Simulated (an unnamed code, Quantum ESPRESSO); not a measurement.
# BaO (P6_3/mmc): third-order response

Which lines does BaO (P6_3/mmc) show in Raman and infrared spectra?

Program: Quantum ESPRESSO 8.0 development, patched. Level of theory: DFT LDA, scalar-relativistic, plane waves, PseudoDojo norm-conserving pseudopotentials. Results are calculated unless marked as measured.

### 1. Set-up

It takes space group P6_3/mmc (No. 194, hexagonal). Conventional cell: a = 3.819 Å, b = 3.819 Å, c = 6.654 Å, α = 90.00°, β = 90.00°, γ = 120.00°. Ba has 6 O at 2.76 Å nearest. Nearest to O lie 6 Ba at 2.76 Å. Farther neighbours and most contacts between anions are not listed.

### 2. A probe with smearing

A cheap run with smearing and empty bands tells whether the crystal has a gap, which decides between fixed occupations and smearing later on.

probe.in reads:

```
 &control
    calculation='scf',
    prefix='x',
    outdir='./tmp',
    pseudo_dir='./pseudo',
    tprnfor=.true.,
    tstress=.true.,
    verbosity='high',
 /
 &system
    ibrav=4,
    celldm(1)=7.21617141,
    celldm(3)=1.74256033,
    nat=4,
    ntyp=2,
    ecutwfc=84.0,
    occupations='smearing',
    smearing='gaussian',
    degauss=0.01,
 /
 &electrons
    conv_thr=1.0d-07,
    mixing_beta=0.7,
    electron_maxstep=100,
 /
ATOMIC_SPECIES
 Ba    137.3270  Ba.upf
 O      15.9990  O.upf
ATOMIC_POSITIONS crystal
 Ba     0.333333330   0.666666670   0.250000000
 Ba     0.666666670   0.333333330   0.750000000
 O      0.000000000   0.000000000   0.500000000
 O      0.000000000   0.000000000   0.000000000
K_POINTS automatic
 6 6 4 0 0 0
```

On the command line:

```bash
$ OMP_NUM_THREADS=1 mpirun -n 16 pw.x -nk 16 -in probe.in > probe.out
```

Log:

```text
[banners, grids, parts of the stress and lines that vanish by symmetry left out]
Program PWSCF v.8.0dev
     bravais-lattice index     =            4
     lattice parameter (alat)  =       7.2162  a.u.
[...]
kinetic-energy cutoff     =      84.0000  Ry
     charge density cutoff     =     336.0000  Ry
     scf convergence threshold =      1.0E-07
[...]
Exchange-correlation= SLA-PW-NOGX-NOGC
                           (   1   4   0   0   0   0   0)
[...]
24 Sym. Ops., with inversion, found (12 have fractional translation)
[...]
(     0          1          0      )
                  (     0          0          1      )
[...]
(  0.0000000  1.0000000  0.0000000 )
                  (  0.0000000  0.0000000  1.0000000 )
[...]
(     0         -1          0      )       (  0.0000000 )
[...]
(     0          0          1      )
[...]
( -0.8660254 -0.5000000  0.0000000 )
                  (  0.0000000  0.0000000  1.0000000 )
[...]
number of k points=    21  Gaussian smearing, width (Ry)=  0.0100
[...]
End of self-consistent calculation
[...]
the Fermi energy is    10.1484 ev
!    total energy              =    -179.14423929 Ry
[...]
convergence has been achieved in  21 iterations
[...]
atom    1 type  1   force =     0.00000000   -0.00000000   -0.00000000
     atom    2 type  1   force =    -0.00000000   -0.00000000    0.00000000
     atom    3 type  2   force =    -0.00000000   -0.00000000   -0.00000000
     atom    4 type  2   force =     0.00000000    0.00000000   -0.00000000
[...]
Total force =     0.000000     Total SCF correction =     0.000000
[...]
total   stress  (Ry/bohr**3)                   (kbar)     P=      -54.74
[...]
XML data file, charge density, pseudopotentials, collected wavefunctions

   JOB DONE.
```

Run time: 14 s. Hardware: 16 MPI ranks of Arm Neoverse V2, shared host; 3.7 min of CPU time.

Read from the output:

```yaml
volume_per_atom: 21.01 Å³
pressure: -5.474 GPa
gap_on_the_k_mesh: 2.323 eV
```

A gap of 2.3 eV opens on this mesh, so the crystal is taken as an insulator; the start stands at -5.5 GPa.

### 3. Relaxation

Frequencies change by per cents with a per cent of volume, so the structure is first brought to rest at this level of theory.

relax.in reads:

```
 &control
    calculation='vc-relax',
    prefix='x',
    outdir='./tmp',
    pseudo_dir='./pseudo',
    tprnfor=.true.,
    tstress=.true.,
    forc_conv_thr=2.0d-05,
    etot_conv_thr=1.0d-07,
    nstep=40,
 /
 &system
    ibrav=4,
    celldm(1)=7.21617141,
    celldm(3)=1.74256033,
    nat=4,
    ntyp=2,
    ecutwfc=84.0,
    occupations='fixed',
    nbnd=18,
 /
 &electrons
    conv_thr=1.0d-11,
    mixing_beta=0.7,
    electron_maxstep=100,
 /
 &ions
 /
 &cell
    press_conv_thr=0.2,
 /
ATOMIC_SPECIES
 Ba    137.3270  Ba.upf
 O      15.9990  O.upf
ATOMIC_POSITIONS crystal
 Ba     0.333333330   0.666666670   0.250000000
 Ba     0.666666670   0.333333330   0.750000000
 O      0.000000000   0.000000000   0.500000000
 O      0.000000000   0.000000000   0.000000000
K_POINTS automatic
 9 9 6 0 0 0
```

On the command line:

```bash
$ OMP_NUM_THREADS=1 mpirun -n 16 pw.x -nk 16 -in relax.in > relax.out
```

Log:

```text
[banners, grids, parts of the stress and lines that vanish by symmetry left out]
[banner, memory and clock lines left out]
Program PWSCF v.8.0dev

[...]
kinetic-energy cutoff     =      84.0000  Ry
     charge density cutoff     =     336.0000  Ry
     scf convergence threshold =      1.0E-11
[...]
energy convergence thresh.=      1.0E-07
     force convergence thresh. =      2.0E-05
     press convergence thresh. =      2.0E-01
     Exchange-correlation= SLA-PW-NOGX-NOGC
                           (   1   4   0   0   0   0   0)
[...]
24 Sym. Ops., with inversion, found (12 have fractional translation)
[...]
number of k points=    48
[...]
End of self-consistent calculation
[...]
highest occupied, lowest unoccupied level (ev):     8.4731   10.8364
!    total energy              =    -179.14424043 Ry
[...]
convergence has been achieved in  34 iterations
[...]
atom    1 type  1   force =     0.00000000    0.00000000   -0.00000000
     atom    2 type  1   force =     0.00000000   -0.00000000    0.00000000
     atom    3 type  2   force =     0.00000000    0.00000000   -0.00000000
     atom    4 type  2   force =     0.00000000   -0.00000000    0.00000000
     Total force =     0.000000     Total SCF correction =     0.000000
[...]
total   stress  (Ry/bohr**3)                   (kbar)     P=      -54.76
[...]
number of bfgs steps    =   0
[...]
CELL_PARAMETERS (alat=  7.21617141)
[...]
ATOMIC_POSITIONS (crystal)
Ba               0.3333333300        0.6666666700        0.2500000000
Ba               0.6666666700        0.3333333300        0.7500000000
O                0.0000000000        0.0000000000        0.5000000000
O               -0.0000000000       -0.0000000000        0.0000000000
[...]
New effective cutoffs (rho, wfc):  342.43   85.67
[...]
End of self-consistent calculation
[...]
highest occupied, lowest unoccupied level (ev):     8.8082   11.1812
!    total energy              =    -179.14917351 Ry
[...]
convergence has been achieved in   9 iterations
[...]
atom    1 type  1   force =     0.00000000    0.00000000   -0.00000000
     atom    2 type  1   force =    -0.00000000   -0.00000000    0.00000000
     atom    3 type  2   force =     0.00000000   -0.00000000    0.00000000
     atom    4 type  2   force =    -0.00000000   -0.00000000    0.00000000
     Total force =     0.000000     Total SCF correction =     0.000000
[...]
total   stress  (Ry/bohr**3)                   (kbar)     P=      -37.14
[...]
number of bfgs steps    =   1
[...]
CELL_PARAMETERS (alat=  7.21617141)
[...]
ATOMIC_POSITIONS (crystal)
[...]
New effective cutoffs (rho, wfc):  352.91   88.29
[...]
End of self-consistent calculation
[...]
highest occupied, lowest unoccupied level (ev):     9.3540   11.7384
!    total energy              =    -179.15263608 Ry
[...]
convergence has been achieved in  13 iterations
[...]
atom    1 type  1   force =    -0.00000000    0.00000000    0.00000000
     atom    2 type  1   force =     0.00000000   -0.00000000   -0.00000000
     atom    3 type  2   force =    -0.00000000   -0.00000000    0.00000000
     atom    4 type  2   force =     0.00000000   -0.00000000    0.00000000
     Total force =     0.000000     Total SCF correction =     0.000000
[...]
Total force =     0.000000     Total SCF correction =     0.000000
[...]
total   stress  (Ry/bohr**3)                   (kbar)     P=        0.13
[...]
number of bfgs steps    =   4
[...]
CELL_PARAMETERS (alat=  7.21617141)
[...]
ATOMIC_POSITIONS (crystal)
[...]
New effective cutoffs (rho, wfc):  353.62   88.48
[...]
highest occupied, lowest unoccupied level (ev):     9.4338   11.8111
!    total energy              =    -179.15269314 Ry
[...]
convergence has been achieved in   9 iterations
[...]
Total force =     0.000000     Total SCF correction =     0.000000
[...]
total   stress  (Ry/bohr**3)                   (kbar)     P=        0.02
[...]
number of bfgs steps    =   5
[...]
CELL_PARAMETERS (alat=  7.21617141)
[...]
ATOMIC_POSITIONS (crystal)
[...]
New effective cutoffs (rho, wfc):  353.70   88.53
[...]
highest occupied, lowest unoccupied level (ev):     9.4334   11.8105
!    total energy              =    -179.15269440 Ry
[...]
convergence has been achieved in   9 iterations
[...]
Total force =     0.000000     Total SCF correction =     0.000000
[...]
total   stress  (Ry/bohr**3)                   (kbar)     P=       -0.01
[...]
number of bfgs steps    =   6
[...]
small trust_radius: resetting bfgs history
[...]
CELL_PARAMETERS (alat=  7.21617141)
[...]
ATOMIC_POSITIONS (crystal)
[...]
New effective cutoffs (rho, wfc):  353.70   88.53
[...]
End of self-consistent calculation
[...]
highest occupied, lowest unoccupied level (ev):     9.4335   11.8106
!    total energy              =    -179.15269440 Ry
[...]
convergence has been achieved in   4 iterations
[...]
atom    1 type  1   force =    -0.00000000    0.00000000    0.00000000
     atom    2 type  1   force =     0.00000000    0.00000000   -0.00000000
     atom    3 type  2   force =    -0.00000000    0.00000000    0.00000000
     atom    4 type  2   force =    -0.00000000    0.00000000   -0.00000000
     Total force =     0.000000     Total SCF correction =     0.000000
[...]
total   stress  (Ry/bohr**3)                   (kbar)     P=       -0.01
[...]
bfgs converged in   8 scf cycles and   7 bfgs steps
[...]
End of BFGS Geometry Optimization
     Final enthalpy           =    -179.1526943989 Ry
     File ./tmp/x.bfgs deleted, as requested
[...]
CELL_PARAMETERS (alat=  7.21617141)
[...]
ATOMIC_POSITIONS (crystal)
[...]
O               -0.0000000000       -0.0000000000        0.5000000000
O               -0.0000000000       -0.0000000000        0.0000000000
[...]
Final scf calculation at the relaxed structure.
[...]
kinetic-energy cutoff     =      84.0000  Ry
     charge density cutoff     =     336.0000  Ry
     scf convergence threshold =      1.0E-13
[...]
press convergence thresh. =      2.0E-01
     Exchange-correlation= SLA-PW-NOGX-NOGC
                           (   1   4   0   0   0   0   0)
[...]
24 Sym. Ops., with inversion, found (12 have fractional translation)
[...]
number of k points=    48
[...]
End of self-consistent calculation
[...]
highest occupied, lowest unoccupied level (ev):     9.4335   11.8106
!    total energy              =    -179.15266962 Ry
[...]
convergence has been achieved in  37 iterations
[...]
atom    1 type  1   force =     0.00000000    0.00000000    0.00000000
     atom    2 type  1   force =    -0.00000000   -0.00000000   -0.00000000
     atom    3 type  2   force =    -0.00000000    0.00000000    0.00000000
     atom    4 type  2   force =     0.00000000   -0.00000000   -0.00000000
     Total force =     0.000000     Total SCF correction =     0.000000
[...]
total   stress  (Ry/bohr**3)                   (kbar)     P=       -0.18
[...]
XML data file, charge density, pseudopotentials, collected wavefunctions
```

Elapsed: 1.7 min, on 16 MPI ranks.

Step by step:

| step | energy less that of the first step (eV) | largest force (eV/Å) | pressure (GPa) | volume (Å³) |
| --- | --- | --- | --- | --- |
| 1 | 0.0000 | 0.0000 | -5.48 | 84.03 |
| 2 | -0.0671 | 0.0000 | -3.71 | 81.71 |
| 3 | -0.1142 | 0.0000 | -0.46 | 78.20 |
| 4 | -0.1149 | 0.0000 | 0.04 | 77.73 |
| 5 | -0.1150 | 0.0000 | 0.01 | 77.75 |
| 6 | -0.1150 | 0.0000 | 0.00 | 77.75 |
| 7 | -0.1150 | 0.0000 | 0.00 | 77.75 |
| 8 | -0.1150 | 0.0000 | 0.00 | 77.75 |
| 9 | -0.1147 | 0.0000 | -0.02 | 77.75 |

```
conventional cell, symmetrised  before  after  change
                         a (Å)   3.819  3.720  -2.6 %
                         b (Å)   3.819  3.720  -2.6 %
                         c (Å)   6.654  6.489  -2.5 %
              volume (Å³/atom)   21.01  19.44  -7.5 %
```

The relaxed structure:

```cif
data_structure
_symmetry_space_group_name_H-M 'P 1'
_symmetry_Int_Tables_number 1
_cell_length_a 3.7196
_cell_length_b 3.7196
_cell_length_c 6.4891
_cell_angle_alpha 90.000
_cell_angle_beta 90.000
_cell_angle_gamma 120.000
_cell_volume 77.75
loop_
_atom_site_label
_atom_site_type_symbol
_atom_site_fract_x
_atom_site_fract_y
_atom_site_fract_z
_atom_site_occupancy
Ba1 Ba 0.33333 0.66667 0.25000 1
Ba2 Ba 0.66667 0.33333 0.75000 1
O3 O 0.00000 0.00000 0.50000 1
O4 O 0.00000 0.00000 0.00000 1
```

The last row of the table of steps is pw.x's closing run on a basis chosen anew for the final cell, so its energy can jump.

This step gave:

- volume per atom: 19.44 Å³
- pressure: -0.01767 GPa
- gap on the k-mesh: 2.377 eV

The volume changes by -7.5 % from the cell with which this run began.

### 4. Ground state

Perturbation theory inherits every error of the wavefunctions, so the threshold is set near the limit of the arithmetic. With a gap, occupations are fixed, which also allows the response to an electric field.

scf.in reads:

```
 &control
    calculation='scf',
    prefix='x',
    outdir='./tmp',
    pseudo_dir='./pseudo',
    tprnfor=.true.,
    tstress=.true.,
 /
 &system
    ibrav=4,
    celldm(1)=7.02899447,
    celldm(3)=1.74458859,
    nat=4,
    ntyp=2,
    ecutwfc=84.0,
    occupations='fixed',
    nbnd=18,
 /
 &electrons
    conv_thr=1.0d-12,
    mixing_beta=0.7,
    electron_maxstep=100,
 /
ATOMIC_SPECIES
 Ba    137.3270  Ba.upf
 O      15.9990  O.upf
ATOMIC_POSITIONS crystal
 Ba     0.333333333   0.666666667   0.250000000
 Ba     0.666666667   0.333333333   0.750000000
 O      0.000000000   0.000000000   0.500000000
 O      0.000000000   0.000000000   0.000000000
K_POINTS automatic
 9 9 6 0 0 0
```

On the command line:

```bash
$ OMP_NUM_THREADS=1 mpirun -n 16 pw.x -nk 16 -in scf.in > scf.out
```

Log:

```text
[banners, grids, parts of the stress and lines that vanish by symmetry left out]
[banner, memory and clock lines left out]
Program PWSCF v.8.0dev

[...]
kinetic-energy cutoff     =      84.0000  Ry
     charge density cutoff     =     336.0000  Ry
     scf convergence threshold =      1.0E-12
[...]
Exchange-correlation= SLA-PW-NOGX-NOGC
                           (   1   4   0   0   0   0   0)
[...]
24 Sym. Ops., with inversion, found (12 have fractional translation)
[...]
number of k points=    48
[...]
End of self-consistent calculation
[...]
highest occupied, lowest unoccupied level (ev):     9.4335   11.8106
!    total energy              =    -179.15266962 Ry
[...]
convergence has been achieved in  22 iterations
[...]
atom    1 type  1   force =     0.00000000    0.00000000   -0.00000000
     atom    2 type  1   force =     0.00000000   -0.00000000    0.00000000
     atom    3 type  2   force =     0.00000000    0.00000000   -0.00000000
     atom    4 type  2   force =     0.00000000   -0.00000000   -0.00000000
     Total force =     0.000000     Total SCF correction =     0.000000
[...]
total   stress  (Ry/bohr**3)                   (kbar)     P=       -0.18
[...]
XML data file, charge density, pseudopotentials, collected wavefunctions
```

Run time: 17 s. Hardware: 16 MPI ranks.

The cell stands at -0.018 GPa, close enough for phonons.

(Part 1 of 4 ends here.)

[Host names and launcher messages were left out of these logs when they were recorded.]

[Logs are printed without paths, hosts, clocks, repeated set-up lines and the standing remarks that a program may print on its own settings, such as how far it seeks lower states.]

[Hosts, paths, dates, database ids (printed as entryN), source tags and the programs' standing remarks are cut or masked in the printed files.]
